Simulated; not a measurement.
# The substitutional impurity Ca_Al in Al2O3 (R-3c) at charge 0

One charge state (0) of a substitutional impurity in Al2O3 (R-3c), run in a cell of 80 host atoms with 1 Al taken out and 1 Ca put in.

Program: an electronic-structure code. Level of theory: plane-wave PAW DFT, PBEsol; relaxation and single points of a defect supercell. Results are calculated unless marked as measured.

## 1. The structure

The cell holds 80 atoms: 31 Al, 1 Ca and 48 O. Cell: a = 10.278 Å, b = 10.278 Å, c = 10.278 Å, α = 55.3°, β = 55.3°, γ = 55.3°. It derives from Al2O3 (space group R-3c). Nearest the centre at fractional (0.426, 0.426, 0.426): Ca2 at 0.00 Å, O49 at 1.86 Å, O20 at 1.86 Å, O26 at 1.86 Å, O47 at 1.97 Å, O25 at 1.97 Å, O18 at 1.97 Å, Al1 at 2.66 Å.

As a file:

```xyz
80
Lattice="4.7733 2.7559 8.6752 -4.7733 2.7559 8.6752 0.0000 -5.5117 8.6752" Properties=species:S:1:pos:R:3 pbc="T T T"
Al    0.0000    0.0000    8.4317
Ca    0.0000    0.0000   11.0876
Al    0.0000    0.0000    1.9253
Al    0.0000    0.0000    4.5811
O     0.9268   -1.3779    5.4220
O     1.6567    0.1137    7.5908
O    -1.6567   -0.1137    5.4220
O     0.7299    1.4916    5.4220
O    -0.7299   -1.4916    7.5908
O    -0.9268    1.3779    7.5908
Al    0.0000   -2.7559   12.7694
Al    0.0000   -2.7559   15.4252
Al    0.0000   -2.7559    6.2629
Al    0.0000   -2.7559    8.9188
O     0.9268   -4.1338    9.7597
O     1.6567   -2.6422   11.9285
O    -1.6567   -2.8696    9.7597
O     0.7299   -1.2642    9.7597
O    -0.7299   -4.2475   11.9285
O    -0.9268   -1.3779   11.9285
Al   -2.3867    1.3779   12.7694
Al   -2.3867    1.3779   15.4252
Al   -2.3867    1.3779    6.2629
Al   -2.3867    1.3779    8.9188
O    -1.4598    0.0000    9.7597
O    -0.7299    1.4916   11.9285
O    -4.0434    1.2642    9.7597
O    -1.6567    2.8696    9.7597
O    -3.1166   -0.1137   11.9285
O    -3.3135    2.7559   11.9285
Al   -2.3867   -1.3779   17.1070
Al   -2.3867   -1.3779   19.7628
Al   -2.3867   -1.3779   10.6005
Al   -2.3867   -1.3779   13.2564
O    -1.4598   -2.7559   14.0973
O    -0.7299   -1.2642   16.2661
O    -4.0434   -1.4916   14.0973
O    -1.6567    0.1137   14.0973
O    -3.1166   -2.8696   16.2661
O    -3.3135    0.0000   16.2661
Al    2.3867    1.3779   12.7694
Al    2.3867    1.3779   15.4252
Al    2.3867    1.3779    6.2629
Al    2.3867    1.3779    8.9188
O     3.3135    0.0000    9.7597
O     4.0434    1.4916   11.9285
O     0.7299    1.2642    9.7597
O     3.1166    2.8696    9.7597
O     1.6567   -0.1137   11.9285
O     1.4598    2.7559   11.9285
Al    2.3867   -1.3779   17.1070
Al    2.3867   -1.3779   19.7628
Al    2.3867   -1.3779   10.6005
Al    2.3867   -1.3779   13.2564
O     3.3135   -2.7559   14.0973
O     4.0434   -1.2642   16.2661
O     0.7299   -1.4916   14.0973
O     3.1166    0.1137   14.0973
O     1.6567   -2.8696   16.2661
O     1.4598    0.0000   16.2661
Al    0.0000    2.7559   17.1070
Al    0.0000    2.7559   19.7628
Al    0.0000    2.7559   10.6005
Al    0.0000    2.7559   13.2564
O     0.9268    1.3779   14.0973
O     1.6567    2.8696   16.2661
O    -1.6567    2.6422   14.0973
O     0.7299    4.2475   14.0973
O    -0.7299    1.2642   16.2661
O    -0.9268    4.1338   16.2661
Al    0.0000    0.0000   21.4446
Al    0.0000    0.0000   24.1004
Al    0.0000    0.0000   14.9382
Al    0.0000    0.0000   17.5940
O     0.9268   -1.3779   18.4349
O     1.6567    0.1137   20.6037
O    -1.6567   -0.1137   18.4349
O     0.7299    1.4916   18.4349
O    -0.7299   -1.4916   20.6037
O    -0.9268    1.3779   20.6037
```

The host's dielectric constants go in as inputs: (3.29, 3.29, 3.26) for the electrons alone, (9.66, 9.66, 11.75) with the ions, from a response run on this crystal (DFPT, PBEsol) at that run's own cell.

The cell's shortest repeat is 9.5 Å.

The run is spin-polarised, with the moment locked to 1 μB.

## 2. Relaxation, PBEsol

Each atom starts 0.05 Å or so off its site in a random direction: a symmetric start keeps its symmetry, and would miss off-centre moves and Jahn–Teller distortions. Forces are taken at one point at (¼, ¼, ¼). The electron count is odd, so at least one spin is unpaired; this run locks the moment at 1 μB.

The input, q0_M1.relax/input.yaml:

```yaml
crystal:
  lattice:
    - [2.38665266, 1.37793456, 4.33762254]
    - [-2.38665266, 1.37793456, 4.33762254]
    - [0.0, -2.75586912, 4.33762254]
  atoms:
    - { symbol: Al, position: [0.6479532, 0.6479532, 0.6479532] }
    - { symbol: Al, position: [0.8520468, 0.8520468, 0.8520468] }
    - { symbol: Al, position: [0.1479532, 0.1479532, 0.1479532] }
    - { symbol: Al, position: [0.3520468, 0.3520468, 0.3520468] }
    - { symbol: O, position: [0.44416831, 0.05583169, 0.75] }
    - { symbol: O, position: [0.94416831, 0.25, 0.55583169] }
    - { symbol: O, position: [0.05583169, 0.75, 0.44416831] }
    - { symbol: O, position: [0.75, 0.44416831, 0.05583169] }
    - { symbol: O, position: [0.25, 0.55583169, 0.94416831] }
    - { symbol: O, position: [0.55583169, 0.94416831, 0.25] }
  supercell: [2, 2, 2]
  defects: [{ substitution: { at: 1, symbol: Ca } }]
basis:
  ecutwfc: 420
  xc_grid: 2
hamiltonian:
  xc: pbesol
  pseudopotentials: { kind: paw, paw: { folder: soft_1 }, xc_functional: pbe }
kpoints:
  mp_grid: { grid: [1, 1, 1], shift: [0.25, 0.25, 0.25] }
magnetization:
  spin_polarized: true
  initial_magnetization: 1
  spin_locking: { lock_magnetization: hard }
scf:
  occupations: { method: fixed }
  max_iter: 80
output:
  forces: true
  charged_corrections: { epsilon: [3.29, 3.29, 3.26], static_epsilon: [9.66, 9.66, 11.75] }
relax:
  f_tol: 0.02
  max_steps: 80
  random_displacement: { amplitude: 0.05, seed: 3657 }
checkpoint:
  write: "../q0_M1.relax.run"
  compress: false
  write_wavefunctions: true
  write_every: 100000
```

Run with:

```sh
> dft run input.yaml --threads 4 --pin off --max-ram 7536MiB --backend cpu --events-out ev --progress --plain --runs-dir out
```

Numbers of over 12 decimals in the logs are rounded to 6 here.

Output:

```text
[... repeated set-up lines and file paths are left out, and long positions are rounded to six places ...]
Engine: dft, aarch64-unknown-linux-gnu
Pseudopotentials: kind: paw
Pseudopotential: Al, paw, valence charge 3, recommended cutoff 420 eV (normal), soft_1/Al.paw
Pseudopotential: Ca, paw, valence charge 10, recommended cutoff 420 eV (normal), soft_1/Ca.paw
Pseudopotential: O, paw, valence charge 6, recommended cutoff 420 eV (normal), soft_1/O.paw
Functional definition: PBEsol
  exchange = pbesol_x
  correlation = pbesol_c
Crystal: 80 atoms, lattice volume = 684.717 Å³
Basis set: ecut = 420 eV, 13355 PW (Γ), exchange–correlation on 144×144×144 points (8 copies of the dense FFT grid, shifted against one another)
Bands: 276, of which v1, the nominal top of the filled ones, is band 196 counted from 1 (195 counted from 0)
Symmetry: 1 space group operations
k-points: 1
Non-local potential: Al, projectors of the file, l = 0: 2, l = 1: 2, l = 2: 1
Non-local potential: Ca, projectors of the file, l = 0: 3, l = 1: 2, l = 2: 2
Non-local potential: O, projectors of the file, l = 0: 2, l = 1: 2, l = 2: 1
PAW form: soft (Blöchl's): semilocal exchange-correlation on the pseudo side does not see the compensation charge
PAW frozen core: Al, regenerated for the run's functional, and the local potential with it (the file was generated under x = pbe(κ = 0.804, μ = 0.219515), c = pbe(β = 0.066725))
PAW frozen core: Ca, regenerated for the run's functional, and the local potential with it (the file was generated under x = pbe(κ = 0.804, μ = 0.219515), c = pbe(β = 0.066725))
PAW frozen core: O, regenerated for the run's functional, and the local potential with it (the file was generated under x = pbe(κ = 0.804, μ = 0.219515), c = pbe(β = 0.066725))
PAW one-centre angular grid: Al, 110 points (default); XC on 64 Gauss nodes
PAW one-centre angular grid: Ca, 110 points (default); XC on 64 Gauss nodes
PAW one-centre angular grid: O, 110 points (default); XC on 64 Gauss nodes
Initial density: superposition of atomic densities (chi_scale 0.1, normalization cell, long waves kept (reshape's long-wave potential 0.32 eV rms))
Starting moments: Σ|m| = 1 μB on 80 of 80 sites
Initial wavefunctions: pseudopotential atomic-orbital guess
Functional: x = pbesol(κ = 0.804, μ = 0.123457), c = pbesol(β = 0.046)
SCF iter   1: F=—  HF=-45126.736102 eV  |F-HF|=—  |Δ(HF+E_count)|=         —  Δρ=5.97e-2 (↑5.97e-2 ↓5.89e-2)  dr2=1.21e2  dr2_m=9.47e-2  M=1.000 μB ∫|m|=1.010 μB  β_m=0.30  ethr=3.10e-3  ⟨swp⟩=7.0  Hψ=1804  notcnv=0  defer=154
preconditioner: auto → Resta (q_TF=auto, 2.485 Å⁻¹)  ε∞=3.3  [insulator: Δε(μ)=0.044 eV  Ē_g=18.628 eV  n_scr=174 (ndim 8)  ℏωp=28.0 eV  f_vac=0.000  ε∞_Penn≈3.3]
spin=Collinear: Resta preconditioning applied to the charge; magnetization (m = ρ↑ − ρ↓) channel mixes plain (no charge-response kernel on spin).
SCF iter   2: F=—  HF=-45100.843105 eV  |F-HF|=—  |Δ(HF+E_count)|=    2.59e1  Δρ=3.07e-2 (↑3.07e-2 ↓3.03e-2)  dr2=3.81e1  dr2_m=2.83e-2  M=1.000 μB ∫|m|=1.019 μB  β_m=0.46  ethr=3.10e-3  ⟨swp⟩=4.0  Hψ=984  notcnv=0  defer=152
SCF iter   3: F=—  HF=-45090.336054 eV  |F-HF|=—  |Δ(HF+E_count)|=    1.05e1  Δρ=2.05e-2 (↑1.24e-2 ↓2.05e-2)  dr2=4.15e0  dr2_m=3.79e-1  M=1.000 μB ∫|m|=1.115 μB  β_m=0.54  ethr=3.10e-3  ⟨swp⟩=5.0  Hψ=999  notcnv=0  defer=157
SCF iter   4: F=—  HF=-45090.030914 eV  |F-HF|=—  |Δ(HF+E_count)|=   3.05e-1  Δρ=1.75e-2 (↑7.86e-3 ↓1.75e-2)  dr2=3.31e0  dr2_m=3.22e-1  M=1.000 μB ∫|m|=1.124 μB  β_m=0.52  ethr=1.06e-3  ⟨swp⟩=2.0  Hψ=970  notcnv=0  defer=157
SCF iter   5: F=—  HF=-45089.855154 eV  |F-HF|=—  |Δ(HF+E_count)|=   1.76e-1  Δρ=9.78e-3 (↑5.68e-3 ↓9.78e-3)  dr2=1.29e0  dr2_m=7.66e-2  M=1.000 μB ∫|m|=1.090 μB  β_m=0.45  ethr=8.48e-4  ⟨swp⟩=3.0  Hψ=751  notcnv=0  defer=157
SCF iter   6: F=—  HF=-45089.683730 eV  |F-HF|=—  |Δ(HF+E_count)|=   1.71e-1  Δρ=7.04e-3 (↑2.51e-3 ↓7.04e-3)  dr2=5.31e-1  dr2_m=5.96e-2  M=1.000 μB ∫|m|=1.094 μB  β_m=0.57  ethr=3.29e-4  ⟨swp⟩=2.0  Hψ=639  notcnv=0  defer=157
SCF iter   7: F=—  HF=-45089.650053 eV  |F-HF|=—  |Δ(HF+E_count)|=   3.37e-2  Δρ=8.59e-3 (↑7.70e-4 ↓8.59e-3)  dr2=6.23e-1  dr2_m=1.12e-1  M=1.000 μB ∫|m|=1.093 μB  β_m=0.43  ethr=1.36e-4  ⟨swp⟩=2.5  Hψ=518  notcnv=0  defer=157
SCF iter   8: F=—  HF=-45089.635267 eV  |F-HF|=—  |Δ(HF+E_count)|=   1.48e-2  Δρ=5.84e-3 (↑5.50e-4 ↓5.84e-3)  dr2=2.84e-1  dr2_m=5.26e-2  M=1.000 μB ∫|m|=1.083 μB  β_m=0.42  ethr=1.36e-4  ⟨swp⟩=1.5  Hψ=405  notcnv=0  defer=157
SCF iter   9: F=—  HF=-45089.627565 eV  |F-HF|=—  |Δ(HF+E_count)|=   7.70e-3  Δρ=2.17e-3 (↑3.07e-4 ↓2.17e-3)  dr2=3.79e-2  dr2_m=7.58e-3  M=1.000 μB ∫|m|=1.080 μB  β_m=0.54  ethr=7.27e-5  ⟨swp⟩=2.0  Hψ=407  notcnv=0  defer=157
SCF iter  10: F=—  HF=-45089.626790 eV  |F-HF|=—  |Δ(HF+E_count)|=   7.75e-4  Δρ=1.55e-3 (↑1.77e-4 ↓1.55e-3)  dr2=1.97e-2  dr2_m=3.82e-3  M=1.000 μB ∫|m|=1.078 μB  β_m=0.50  ethr=9.69e-6  ⟨swp⟩=3.0  Hψ=420  notcnv=0  defer=157
SCF iter  11: F=—  HF=-45089.626451 eV  |F-HF|=—  |Δ(HF+E_count)|=   3.38e-4  Δρ=9.49e-4 (↑7.74e-5 ↓9.49e-4)  dr2=7.65e-3  dr2_m=1.40e-3  M=1.000 μB ∫|m|=1.078 μB  β_m=0.56  ethr=5.04e-6  ⟨swp⟩=2.0  Hψ=485  notcnv=0  defer=157
SCF iter  12: F=—  HF=-45089.626737 eV  |F-HF|=—  |Δ(HF+E_count)|=   2.85e-4  Δρ=3.16e-4 (↑4.31e-5 ↓3.16e-4)  dr2=8.32e-4  dr2_m=1.64e-4  M=1.000 μB ∫|m|=1.078 μB  β_m=0.58  ethr=1.96e-6  ⟨swp⟩=1.0  Hψ=481  notcnv=0  defer=157
SCF iter  13: F=—  HF=-45089.626717 eV  |F-HF|=—  |Δ(HF+E_count)|=   1.92e-5  Δρ=1.47e-4 (↑1.79e-5 ↓1.47e-4)  dr2=1.85e-4  dr2_m=3.35e-5  M=1.000 μB ∫|m|=1.078 μB  β_m=0.56  ethr=2.13e-7  ⟨swp⟩=1.0  Hψ=404  notcnv=0  defer=157
SCF iter  14: F=—  HF=-45089.626713 eV  |F-HF|=—  |Δ(HF+E_count)|=   3.88e-6  Δρ=2.74e-5 (↑7.06e-6 ↓2.74e-5)  dr2=6.32e-6  dr2_m=1.12e-6  M=1.000 μB ∫|m|=1.078 μB  β_m=0.60  ethr=2.56e-9  ⟨swp⟩=3.0  Hψ=1376  notcnv=0
SCF iter  15: F=—  HF=-45089.626713 eV  |F-HF|=—  |Δ(HF+E_count)|=   2.66e-7  Δρ=1.27e-5 (↑2.65e-6 ↓1.27e-5)  dr2=1.44e-6  dr2_m=2.43e-7  M=1.000 μB ∫|m|=1.078 μB  β_m=0.58  ethr=1.62e-9  ⟨swp⟩=3.0  Hψ=958  notcnv=0
SCF iter  16: F=-45089.626713 eV  HF=-45089.626713 eV  |F-HF|=1.46e-7  |Δ(HF+E_count)|=   6.46e-8  Δρ=4.52e-6 (↑1.06e-6 ↓4.52e-6)  dr2=1.87e-7  dr2_m=2.61e-8  M=1.000 μB ∫|m|=1.078 μB  ethr=3.69e-10  ⟨swp⟩=2.0  Hψ=951  notcnv=0
SCF 1 converged in 16 iterations: F = -45089.626713 eV  dr2 = 1.87e-7
  greatest PAW one-centre occupation: 0.997 electrons in one spin orbital (limit 2), on the Ca atom at site 1 (counted from 0), in its partial waves of l = 0
relax step   1: F+E_penalty+E_count = -45089.62671294 eV  Δ(F+E_penalty+E_count) = +0.000e0 eV  max|allowed force component| = 6.764e0 eV/Å  Δτ_max = 0.0000 Å  (16 SCF iters, dr2 threshold 1.00e-5 eV, accepted)
[... the SCF cycles and remarks between the steps are left out from here to the last step ...]
relax step   2: F+E_penalty+E_count = -45093.94550052 eV  Δ(F+E_penalty+E_count) = -4.319e0 eV  max|allowed force component| = 2.776e0 eV/Å  Δτ_max = 0.1575 Å  (12 SCF iters, dr2 threshold 1.00e-4 eV, accepted)
relax step   3: F+E_penalty+E_count = -45095.33727442 eV  Δ(F+E_penalty+E_count) = -1.392e0 eV  max|allowed force component| = 7.579e-1 eV/Å  Δτ_max = 0.2000 Å  (12 SCF iters, dr2 threshold 1.00e-4 eV, accepted)
relax step   4: F+E_penalty+E_count = -45095.48019519 eV  Δ(F+E_penalty+E_count) = -1.429e-1 eV  max|allowed force component| = 2.706e-1 eV/Å  Δτ_max = 0.0499 Å  (11 SCF iters, dr2 threshold 4.28e-5 eV, accepted)
relax step   5: F+E_penalty+E_count = -45095.50662690 eV  Δ(F+E_penalty+E_count) = -2.643e-2 eV  max|allowed force component| = 1.165e-1 eV/Å  Δτ_max = 0.0398 Å  (11 SCF iters, dr2 threshold 5.46e-6 eV, accepted)
relax step   6: F+E_penalty+E_count = -45095.50875087 eV  Δ(F+E_penalty+E_count) = -2.124e-3 eV  max|allowed force component| = 2.400e-2 eV/Å  Δτ_max = 0.0167 Å  (11 SCF iters, dr2 threshold 1.73e-6 eV, accepted)
SCF iter   1: F=—  HF=-45095.508491 eV  |F-HF|=—  |Δ(HF+E_count)|=         —  Δρ=3.01e-4 (↑4.91e-5 ↓3.01e-4)  dr2=7.74e-4  dr2_m=1.40e-4  M=1.000 μB ∫|m|=1.082 μB  β_m=0.30  ethr=3.10e-6  ⟨swp⟩=5.0  Hψ=947  notcnv=0  defer=157
SCF iter   2: F=—  HF=-45095.508591 eV  |F-HF|=—  |Δ(HF+E_count)|=   9.95e-5  Δρ=6.32e-4 (↑6.50e-5 ↓6.32e-4)  dr2=4.03e-3  dr2_m=5.51e-4  M=1.000 μB ∫|m|=1.082 μB  β_m=0.30  ethr=1.98e-7  ⟨swp⟩=2.0  Hψ=590  notcnv=0  defer=156
SCF iter   3: F=—  HF=-45095.508445 eV  |F-HF|=—  |Δ(HF+E_count)|=   1.46e-4  Δρ=1.11e-4 (↑3.44e-5 ↓1.11e-4)  dr2=1.00e-4  dr2_m=2.14e-5  M=1.000 μB ∫|m|=1.082 μB  β_m=0.34  ethr=1.98e-7  ⟨swp⟩=2.0  Hψ=428  notcnv=0  defer=150
SCF iter   4: F=—  HF=-45095.508448 eV  |F-HF|=—  |Δ(HF+E_count)|=   2.89e-6  Δρ=7.99e-5 (↑1.87e-5 ↓7.99e-5)  dr2=5.90e-5  dr2_m=1.01e-5  M=1.000 μB ∫|m|=1.082 μB  β_m=0.31  ethr=2.57e-8  ⟨swp⟩=1.0  Hψ=402  notcnv=0  defer=150
SCF iter   5: F=—  HF=-45095.508926 eV  |F-HF|=—  |Δ(HF+E_count)|=   4.79e-4  Δρ=9.82e-5 (↑1.31e-5 ↓9.82e-5)  dr2=8.98e-5  dr2_m=1.44e-5  M=1.000 μB ∫|m|=1.082 μB  β_m=0.22  ethr=1.51e-8  ⟨swp⟩=1.5  Hψ=423  notcnv=0  defer=150
SCF iter   6: F=—  HF=-45095.508923 eV  |F-HF|=—  |Δ(HF+E_count)|=   3.12e-6  Δρ=2.80e-5 (↑6.45e-6 ↓2.80e-5)  dr2=7.44e-6  dr2_m=1.23e-6  M=1.000 μB ∫|m|=1.082 μB  β_m=0.44  ethr=1.51e-8  ⟨swp⟩=1.0  Hψ=402  notcnv=0  defer=150
SCF iter   7: F=—  HF=-45095.508923 eV  |F-HF|=—  |Δ(HF+E_count)|=   2.98e-7  Δρ=5.06e-6 (↑2.06e-6 ↓5.06e-6)  dr2=2.86e-7  dr2_m=3.95e-8  M=1.000 μB ∫|m|=1.082 μB  β_m=0.49  ethr=1.90e-9  ⟨swp⟩=1.0  Hψ=402  notcnv=0  defer=150
iter 8 did not close the SCF: its close was put off for a magnetic moment that had not settled (scf_convergence_deferred on its scf_iter line)
SCF iter   8: F=-45095.508923 eV  HF=-45095.508923 eV  |F-HF|=2.94e-8  |Δ(HF+E_count)|=   1.72e-9  Δρ=2.03e-6 (↑6.77e-7 ↓2.03e-6)  dr2=4.07e-8  dr2_m=5.94e-9  M=1.000 μB ∫|m|=1.082 μB  β_m=0.54  ethr=2.56e-11  ⟨swp⟩=3.0  Hψ=1342  notcnv=0
iter 9 did not close the SCF: its close was put off for a magnetic moment that had not settled (scf_convergence_deferred on its scf_iter line)
SCF iter   9: F=-45095.508923 eV  HF=-45095.508923 eV  |F-HF|=7.90e-9  |Δ(HF+E_count)|=  5.09e-10  Δρ=1.06e-6 (↑2.47e-7 ↓1.06e-6)  dr2=1.05e-8  dr2_m=1.70e-9  M=1.000 μB ∫|m|=1.082 μB  β_m=0.54  ethr=1.04e-11  ⟨swp⟩=1.0  Hψ=967  notcnv=0
SCF iter  10: F=-45095.508923 eV  HF=-45095.508923 eV  |F-HF|=1.76e-9  |Δ(HF+E_count)|=  1.60e-10  Δρ=4.59e-7 (↑1.06e-7 ↓4.59e-7)  dr2=2.14e-9  dr2_m=2.69e-10  M=1.000 μB ∫|m|=1.082 μB  ethr=2.68e-12  ⟨swp⟩=1.0  Hψ=966  notcnv=0
SCF 7 converged in 10 iterations: F = -45095.508923 eV  dr2 = 2.14e-9
relax step   7: F+E_penalty+E_count = -45095.50892294 eV  Δ(F+E_penalty+E_count) = -1.721e-4 eV  max|allowed force component| = 9.655e-3 eV/Å  Δτ_max = 0.0016 Å  (10 SCF iters, accepted)
NSCF: frozen V_eff on 1 k-points
the band table was solved once a step of the walk had ended and its energy, with any forces and stress, was formed, with the checks that follow a solve (2781 applications of the Hamiltonian). They found nothing against the state; [...]
SCF converged after 10 iterations
Stability checked in part: among states of this total moment the steps that led to this state did not find it unstable. No probe was made; neither looks for a lower state of another moment (fixed_total_moment; see scf.lower_state_search)
Magnetization: 1.0000 μB (196.0000 up, 195.0000 down)
Absolute magnetization: 1.0834 μB (∫|ρ↑−ρ↓|, with the PAW one-centre terms)
Spin contamination: 0.0007 ħ² per cell (⟨S²⟩ above its minimum at these occupations)
Per-site moments (μB) at R_I (Å): [(-0.000484294, 0.776451), (0.013448, 0.855925), (-7.69776689590915e-5, 0.767650), [... 77 left out ...]
Free energy (F): -45095.508923 eV
Harris-Foulkes:  -45095.508923 eV  (|F-HF|=1.76e-9)
Internal energy: -45095.508923 eV  (E = F + TS)
E sigma→0 (E₀):  -45095.508923 eV
Fermi energy:    7.908102 (↑ 7.774309, ↓ 7.908102) eV
--- Per-component energies (eV) ---
  E_band       = 395.444651
  E_kinetic    = 9339.751045
  E_local      = -16249.716263  (includes V_loc(G=0)·N_el)
  E_nonlocal   = 2915.008168
  E_hartree    = 6118.304370
  E_xc         = -4773.455783
  E_vxc        = -5548.527112  (∫ρ·V_xc dr)
  E_paw        = -22568.726054  (= ΣΔE_a)
  E_vpaw       = -2297.717977  (= ΣTr[D̂ρ^β])
  E_aug_tail   = 0.038038  (compensation charges beyond the density's cutoff)
  E_ewald      = -19879.118370
  E_core_change = 2.405925  (= ΣΔE_core)
  E_smearing   = -0.000000  (= −TS)
  E_closure    = -0.000000  (closes the sum)
  Σ components = -45095.508923   (vs F -45095.508923, Δ=0.00e0)
--- Forces (eV/Å), atoms counted from 1 ---
  atom   1  Al     0.00073925    -0.00039450     0.00560792
  atom   2  Ca     0.00129794     0.00074874    -0.00427701
  [... 15 atoms left out ...]
  atom  18  O      0.00001071     0.00090191     0.00105444
  [... 1 atom left out ...]
  atom  20  O     -0.00138487     0.00172927     0.00192124
  [... 4 atoms left out ...]
  atom  25  O      0.00073181     0.00054784     0.00077924
  atom  26  O      0.00080228    -0.00339387     0.00271036
  [... 20 atoms left out ...]
  atom  47  O     -0.00024110    -0.00116176     0.00042827
  [... 1 atom left out ...]
  atom  49  O      0.00077689    -0.00010285     0.00051591
  [... 3 atoms left out ...]
  atom  53  Al    -0.00425251    -0.00312371    -0.00334027
  [... 9 atoms left out ...]
  atom  63  Al    -0.00175937    -0.00377800     0.00549302
  [... 17 atoms left out ...]
  max |Σ_I F_I| component: 2.55e-5 eV/Å
--- Band table (eV) ---
  k-point 0 ↑: bands = ["-28.2008", "-11.4542", "-11.0819", "-11.0714", [... 268 left out ...] "20.4810", "20.6290", "20.6534", "20.7797"]
  k-point 0 ↓: bands = ["-28.1809", "-11.4334", "-11.0020", "-10.9924", [... 268 left out ...] "20.4883", "20.6377", "20.6625", "20.7846"]
--- Relaxed structure (7 steps of the walk, 7 accepted, 0 SCFs on fresh bases) ---
  F+E_penalty+E_count = -45095.50892294 eV   max|allowed force component| = 9.655e-3 eV/Å
  atoms:
    - { symbol: Al, position: [0.326219, 0.326663, 0.326124] }
    - { symbol: Ca, position: [0.435914, 0.436565, 0.435751] }
    [... 15 atoms left out ...]
    - { symbol: O, position: [0.377710, 0.208142, 0.529613] }
    [... 1 atom left out ...]
    - { symbol: O, position: [0.245408, 0.475447, 0.659121] }
    [... 4 atoms left out ...]
    - { symbol: O, position: [0.207674, 0.530135, 0.377611] }
    - { symbol: O, position: [0.475127, 0.659787, 0.245096] }
    [... 20 atoms left out ...]
    - { symbol: O, position: [0.529735, 0.378118, 0.207576] }
    [... 1 atom left out ...]
    - { symbol: O, position: [0.659083, 0.245922, 0.475009] }
    [... 3 atoms left out ...]
    - { symbol: Al, position: [0.576253, 0.069766, 0.573654] }
    [... 9 atoms left out ...]
    - { symbol: Al, position: [0.573847, 0.576579, 0.069041] }
    [... 17 atoms left out ...]
```

It took 3.2 min on 4 threads of Arm Neoverse V1, shared host; peak memory 2.3 GiB.

Relaxation path:

```csv
step,energy less that of the first step (eV),largest force component (eV/Å)
1,0.0000,6.7640
2,-4.3188,2.7756
3,-5.7106,0.7579
4,-5.8535,0.2706
5,-5.8799,0.1165
6,-5.8820,0.0240
7,-5.8822,0.0097
```

The atoms that moved most (Å, from the sites as typed, ahead of the random displacement, the mean shift of all atoms taken out):

```csv
atom,dx,dy,dz,length
O26,-0.150,0.283,0.039,0.323
O20,-0.169,-0.270,0.039,0.321
O49,0.317,-0.012,0.039,0.320
Ca2,-0.001,0.001,0.258,0.258
O25,-0.077,-0.050,-0.087,0.127
O47,-0.004,0.092,-0.087,0.127
O18,0.081,-0.042,-0.087,0.126
O76,-0.065,-0.042,-0.027,0.082
```

The largest force component ends at 0.0097 eV/Å, within the tolerance of 0.02 eV/Å. The energy fell by 5.88 eV, counted from the randomly displaced start.

Neighbours of Ca2 at the end:

```csv
atom,distance (Å)
O49,2.075
O20,2.075
O26,2.075
O25,2.272
O47,2.272
O18,2.273
Al1,2.856
Al33,2.891
Al63,2.892
Al53,2.892
```

(Part 1 of 2 ends here.)

[Logs are printed without paths, hosts, clocks, repeated set-up lines and the standing remarks that a program may print on its own settings, such as how far it seeks lower states.]

[Hosts, paths, dates, database ids (printed as entryN), source tags and the programs' standing remarks are cut or masked in the printed files.]

[A defect's name tells the site on which it was built; relaxed atoms can leave that site.]

[For some hosts the program warned that the k-mesh of the response run may be too coarse for force constants and the static dielectric constant; such warnings are not shown here.]
